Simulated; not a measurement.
# V_Cs (+1) in a 60-atom cell of CsCaF3 (Pm-3m), part 2 of 2

One charge state (+1) of a vacancy in CsCaF3 (Pm-3m), run in a cell of 60 host atoms with 1 Cs taken out.

Plane-wave PAW DFT, PBEsol; relaxation and single points of a defect supercell at fixed charge in a uniform background.

So far: The structure; Relaxation, PBEsol.

## (3) Single point on the relaxed structure

Level of this step: plane-wave PAW DFT, PBEsol; single point of a charged defect supercell on the structure relaxed with PBEsol.

Defect states can disperse in a cell of this size, so the energy is taken again at a 2×2×2 shifted mesh, on the relaxed structure. This run also reports how far each state near the gap is spread.

The sampling is now a 2×2×2 shifted mesh.

qp1.point/input.yaml reads:

```yaml
crystal:
  checkpoint: "../qp1.relax_smeared.run"
  host: checkpoint
total_charge: 1
basis:
  ecutwfc: 420
  xc_grid: 2
hamiltonian:
  xc: pbesol
kpoints:
  mp_grid: { grid: [2, 2, 2], shift: [0.5, 0.5, 0.5] }
scf:
  occupations: { method: fermi_dirac, width: 0.01 }
  max_iter: 100
output:
  forces: true
  eigenvalues: true
  charged_corrections:
    epsilon: 2.41
    static_epsilon: 9.75
    defect_position: [0.666667, 0.666667, 0.5]
  eigenstates: { localisation: true }
  populations: true
  band_densities: [{ bands: [v1, v1] }, { bands: [c1, c1] }]
  write_density: true
  write_potential: true
  volumetric_format: npy
  elf: true
checkpoint:
  read: "../qp1.relax_smeared.run"
  write: "../qp1.point.run"
  compress: false
  write_wavefunctions: false
  write_every: 100000
```

Started as:

```sh
> dft run input.yaml --threads 4 --pin off --max-ram 7536MiB --backend cpu --events-out ev --progress --plain --runs-dir out
```

Numbers of over 12 decimals in the logs are rounded to 6 here.

What it wrote:

```text
[...]
crystal.checkpoint: the structure is that of <dir>, a `relax` run, at its step 4: its result, under pbesol at a charge of 1 e; 59 atoms read, 0 with a starting moment; crystal.structure_sha256 for this input is
[...]
Crystal: 59 atoms, lattice volume = 1088.937 Å³
Basis set: ecut = 420 eV, 21293 PW (Γ), exchange–correlation on 144×180×128 points (8 copies of the dense FFT grid, shifted against one another)
Bands: 294, of which v1, the nominal top of the filled ones, is band 235 counted from 1 (234 counted from 0)
Symmetry: 1 space group operations
[...]
k-points: 4 of 8 (time reversal used)
[...]
Stability of the state it starts from, as read at its close in the unpolarized treatment: not read negative (Ritz values of 1 − χ₀K, real part plus size of imaginary part, from 1.2 to 1.8, by its mixing steps under no symmetry)
[...]
SCF iter  17: F=-111888.394452 eV  HF=-111888.394452 eV  |F-HF|=3.45e-8  |Δ(HF+E_count)|=   5.31e-9  Δρ=1.82e-6  dr2=4.04e-8  ethr=2.13e-11  ⟨swp⟩=6.0  Hψ=5672  notcnv=0
SCF 1 converged in 17 iterations: F = -111888.394452 eV  dr2 = 4.04e-8
[...]
WARN: The input density's exchange-correlation potential varies sharply where the density is thin. Do not read a vacuum level from v_tot or v_xc, or from such a field of the output density. [...]
SCF converged after 17 iterations
Free energy (F): -111888.394452 eV
[...]
Internal energy: -111888.346862 eV  (E = F + TS)
E sigma→0 (E₀):  -111888.370657 eV
Entropy (-TS):   -0.047591 eV (-0.807 meV/atom)
Fermi energy:    2.112333 eV
[...]
--- Forces (eV/Å), atoms counted from 1 ---
  atom   1  Cs     0.00158334     0.00119591    -0.00109663
  atom   2  Cs    -0.00063211    -0.00159383    -0.00061290
  [... 27 atoms left out ...]
  atom  30  F      0.00238939    -0.00221668     0.00423592
  [... 8 atoms left out ...]
  atom  39  F      0.00087849     0.00146501    -0.00279268
  [... 1 atom left out ...]
  atom  41  F     -0.00666334    -0.00091660    -0.00120418
  atom  42  F      0.00484339     0.00170720    -0.00276273
  [... 9 atoms left out ...]
  atom  52  F     -0.00184479    -0.00220458     0.00666402
  atom  53  F      0.00275274    -0.00168035     0.00510891
  [... 1 atom left out ...]
  atom  55  F      0.00090164    -0.00208920     0.00044524
  atom  56  F      0.00152630     0.00345586     0.01110085
  atom  57  F      0.00880370     0.00207699    -0.00223930
  [... 1 atom left out ...]
  atom  59  F     -0.00476750     0.00241824     0.00223213
  max |Σ_I F_I| component: 8.34e-6 eV/Å
--- Charged-cell corrections in eV (Makov–Payne, q = +1.000 e, ε = 2.410 of the electrons, 9.750 with the ions) ---
[...]
E_corr1          = +0.806253  (monopole, q²α_M/2εL)
  F Makov-Payne    = n/a  (the rows are of the electrons' constant alone; dft place-levels tells what screens the charge)
[...]
--- Band table (eV) ---
[...]
[... further k-points left out ...]
--- Löwdin populations: 59 sites ---
  site symbol       q [e]
     0     Cs      8.1069
     1     Cs      8.1069
  [... 27 atoms left out ...]
    29      F      7.7252
  [... 8 atoms left out ...]
    38      F      7.7241
  [... 1 atom left out ...]
    40      F      7.7230
    41      F      7.7233
  [... 9 atoms left out ...]
    51      F      7.7242
    52      F      7.7243
  [... 1 atom left out ...]
    54      F      7.7235
    55      F      7.7225
    56      F      7.7244
  [... 1 atom left out ...]
    58      F      7.7257
  spilling = 0.007764 (of n_electrons = 470.000000)
--- Band densities, each state counted as filled ---
  window                                       electrons  max residual (eV)  cut levels
  bands: [v1, v1]                               2.000000             2.0e-9           0
  bands: [c1, c1]                               2.000000             2.0e-9           0
```

Elapsed: 79 s, on 4 threads of Intel Xeon 6975P-C (Granite Rapids), shared host; peak memory 5.2 GiB; 4.7 min of CPU time.

The column dr2 measures how far the density is from self-consistency, as an energy; F and HF (Harris–Foulkes) agree once it is small.

Under PBEsol at a 2×2×2 shifted mesh the largest force component on this structure is 0.02 eV/Å.

From eigenstates.tsv, first k-point; energies on the run's zero. The participation number counts the atoms that a state is spread over, of 59; bands count from 0.

```csv
spin,band,energy (eV),occupation,participation,largest share on,share
both,230,2.076,1.95,33.5,F54,0.05
both,231,2.083,1.90,34.0,F55,0.06
both,232,2.095,1.69,31.9,F10,0.05
both,233,2.099,1.58,33.6,F58,0.05
both,234,2.101,1.52,35.6,F54,0.04
both,235,2.110,1.11,31.9,F41,0.06
both,236,9.987,0.00,45.9,F41,0.04
both,237,10.436,0.00,48.0,F52,0.03
both,238,10.804,0.00,47.9,F37,0.03
both,239,10.924,0.00,38.7,Cs3,0.06
both,240,10.963,0.00,35.6,Ca5,0.06
```

Löwdin populations of the atoms near the centre, and their excess over far atoms of the same element, which can also hold differences between inequivalent host sites (the log counts sites from 0):

```csv
atom,distance from the centre (Å),electrons,excess
F56,3.30,7.723,-0.008
F59,3.30,7.726,-0.004
F42,3.31,7.723,-0.007
F30,3.31,7.725,-0.005
F52,3.31,7.724,-0.006
F41,3.31,7.723,-0.007
F57,3.31,7.724,-0.006
F55,3.31,7.724,-0.007
```

Valence density in the bc plane at fractional x = 0.667, through the centre, with atoms of Cs and Ca and F within 0.45 Å of it. It is the smooth field of the valence electrons, not physical close to the nuclei.

Ten steps, logarithmic in the rise over the least value, from '0' (0 e/Å³) to '9' (12 e/Å³), each cell a mean:
```
112454344311258973112454344311258974
101345544210135542001345544210135542
000133432100012321000133432100012321
000011211000124432000011211000124431
100000000000257764100000000000257763
100000000001368875200000000001368875
100000000001268875100000000001368874
000001110000146653100000000000146652
000122321100013321000000000000013321
101244443100134421000000000000013432
112344444211257752000000000000136774
212453144311379963000000000000148995
212454344311369862000000000000147985
101345444211245531000000000000124653
000133432100123321000000000000012321
000011211000124442000000000000134431
100000000000257764100000000000257763
100000000001368885200000000001368875
100000000000257875100000000001368874
000001110000135653100001110000146652
000123321100013321000123321100013321
001244443100123431001244443100123431
112344444211247763102344444210147763
112453144311269984112453145311259984
```
Columns run along b (12.7 Å), rows up along c (9.0 Å). Atoms in or near the plane, at fractional coordinates: Cs at (0.17, 0.00), Ca at (0.42, 0.25), F at (0.41, 0.00), Cs at (0.17, 0.50), Ca at (0.42, 0.75), F at (0.41, 0.50), Cs at (0.67, 0.00), Ca at (0.91, 0.25), F at (0.92, 0.00), Ca at (0.91, 0.75), F at (0.93, 0.50).

ELF in the bc plane at fractional x = 0.667, through the centre, with atoms of Cs and Ca and F within 0.45 Å of it. It is the smooth field of the valence electrons, not physical close to the nuclei.

Ten even steps from '0' (0.00) to '9' (0.88), each cell a mean:
```
206983159930588787206983159930488788
104999899710268875104999899720268875
001589998300012210001599998300012221
000146652000025542000146753000035541
000001100000279996100001110000389995
100000000000399898200000000000599897
000000000000399998100000000000499997
000013320000168985000000000000279983
000379985100001210000000000000012210
102899999510255542000000000000124554
305996479821588886200000000001478888
405981049921686787310000000002588678
305983159821697886300000000001488788
204998899710478864100000000000257886
001599998300012210000000000000001221
000146752000025652000000000000046641
000000100000289997100000000000399996
100000000000399898200000000000599898
000000000000389998100000000000499997
000013420000158874000014431000168873
000378985100012210000378985100012210
003899999610145542003899999610135553
205996589820489886105996589820389887
216981049930597688216981049930487688
```
Columns run along b (12.7 Å), rows up along c (9.0 Å). Atoms in or near the plane, at fractional coordinates: Cs at (0.17, 0.00), Ca at (0.42, 0.25), F at (0.41, 0.00), Cs at (0.17, 0.50), Ca at (0.42, 0.75), F at (0.41, 0.50), Cs at (0.67, 0.00), Ca at (0.91, 0.25), F at (0.92, 0.00), Ca at (0.91, 0.75), F at (0.93, 0.50).

Electrostatic potential energy in the bc plane at fractional x = 0.667, through the centre, with atoms of Cs and Ca and F within 0.45 Å of it. With pseudopotentials it is smooth inside the atoms' cores, unlike the true potential.

Ten even steps from '0' (-42 eV) to '9' (11 eV), each cell a mean:
```
998644544799961149998644544799972138
999754446899997689999754446899997689
999876668999998889999876668999998889
999998889999876568999998889999876568
899999999999851026899999999999741026
899999999999720004899999999998710005
899999999999730004899999999998720015
899999999999863247899999999999853247
999987788999987788999999999999987788
999864457899998899999999999999999889
998644445799963379999999999999995248
998545544799930049999999999999982016
998644544799941159999999999999983127
999754446899986689999999999999997679
999876668999998889999999999999998889
999998899999876568999999999999875568
899999999999841015899999999999740026
899999999999720004899999999998610005
899999999999730005899999999998720015
899999999999864347899999999999863357
999987788999987788999987788999987788
999865457899998899999865457899998899
998644445899984369998644445799984359
998545544799950028998545544799961028
```
Columns run along b (12.7 Å; values clipped at the 3rd and 97th percentile), rows up along c (9.0 Å). Atoms in or near the plane, at fractional coordinates: Cs at (0.17, 0.00), Ca at (0.42, 0.25), F at (0.41, 0.00), Cs at (0.17, 0.50), Ca at (0.42, 0.75), F at (0.41, 0.50), Cs at (0.67, 0.00), Ca at (0.91, 0.25), F at (0.92, 0.00), Ca at (0.91, 0.75), F at (0.93, 0.50).

From the caveats of place-levels on the PBEsol run of this state at a 2×2×2 shifted mesh, each cut to its opening words:

- charge +1: it parts from the run at its places by a charge that spreads by about 4.6 Å along one vector (1.7 Å or more is wide), by its potential at epsilon 2.41, taken [...]
- charge +1: its displacements don't fall off away from the defect: farther atoms stand 0.011 Å off the host's places

## (4) What came out

```json
{
  "charge": "+1",
  "total moment": "none, the run has no spin polarisation",
  "energy over the lowest state of this charge, uncorrected": "0.04 eV",
  "energy gained in the first finished relaxation of this state as set up": "0.62 eV, from the randomly displaced start",
  "largest displacement from the ideal sites": "0.14 Å",
  "atoms nearest to the centre": "F 3.30, F 3.30, F 3.31, F 3.31, F 3.31, F 3.31, F 3.31, F 3.31, F 3.32, F 3.32, F 3.32, F 3.32 Å",
  "states at the filling edge": "filled in part"
}
```

In words: At charge +1 the cell relaxes by 0.62 eV from its start (a figure that depends in part on that start) in its first finished relaxation; after the last one (PBEsol) atoms stand up to 0.14 Å from the ideal sites. place-levels (PBEsol) holds charge +1 at 2 μB (lowest) and 0 μB (0.04 eV over the lowest), and puts (+1/0) at 0.00 eV (with band filling) above the valence top, with a gap of 7.10 eV. Another run of this charge, with another spin or start, lies 0.04 eV lower under PBEsol at a 2×2×2 shifted mesh, a margin that sampling or further relaxation can turn. The energy fell by 0.618 eV from the randomly displaced start; against the sites as typed, F53 ends farthest off, by 0.14 Å, once the mean shift is taken out. Under PBEsol at a 2×2×2 shifted mesh, some levels at the filling edge are filled in part, under a smearing of 0.01 eV. Fixed occupations did not converge here, and a width of 0.01 eV did. Limits: the images are only 9.0 Å apart; PBEsol makes the gap too small and tends to spread out bound carriers; spin–orbit coupling, which can matter with heavy atoms, is left out.

[Logs are printed without paths, hosts, clocks, repeated set-up lines and the standing remarks that a program may print on its own settings, such as how far it seeks lower states.]

[Hosts, paths, dates, database ids (printed as entryN), source tags and the programs' standing remarks are cut or masked in the printed files.]

[A defect's name tells the site on which it was built; relaxed atoms can leave that site.]

[For some hosts the program warned that the k-mesh of the response run may be too coarse for force constants and the static dielectric constant; such warnings are not shown here.]
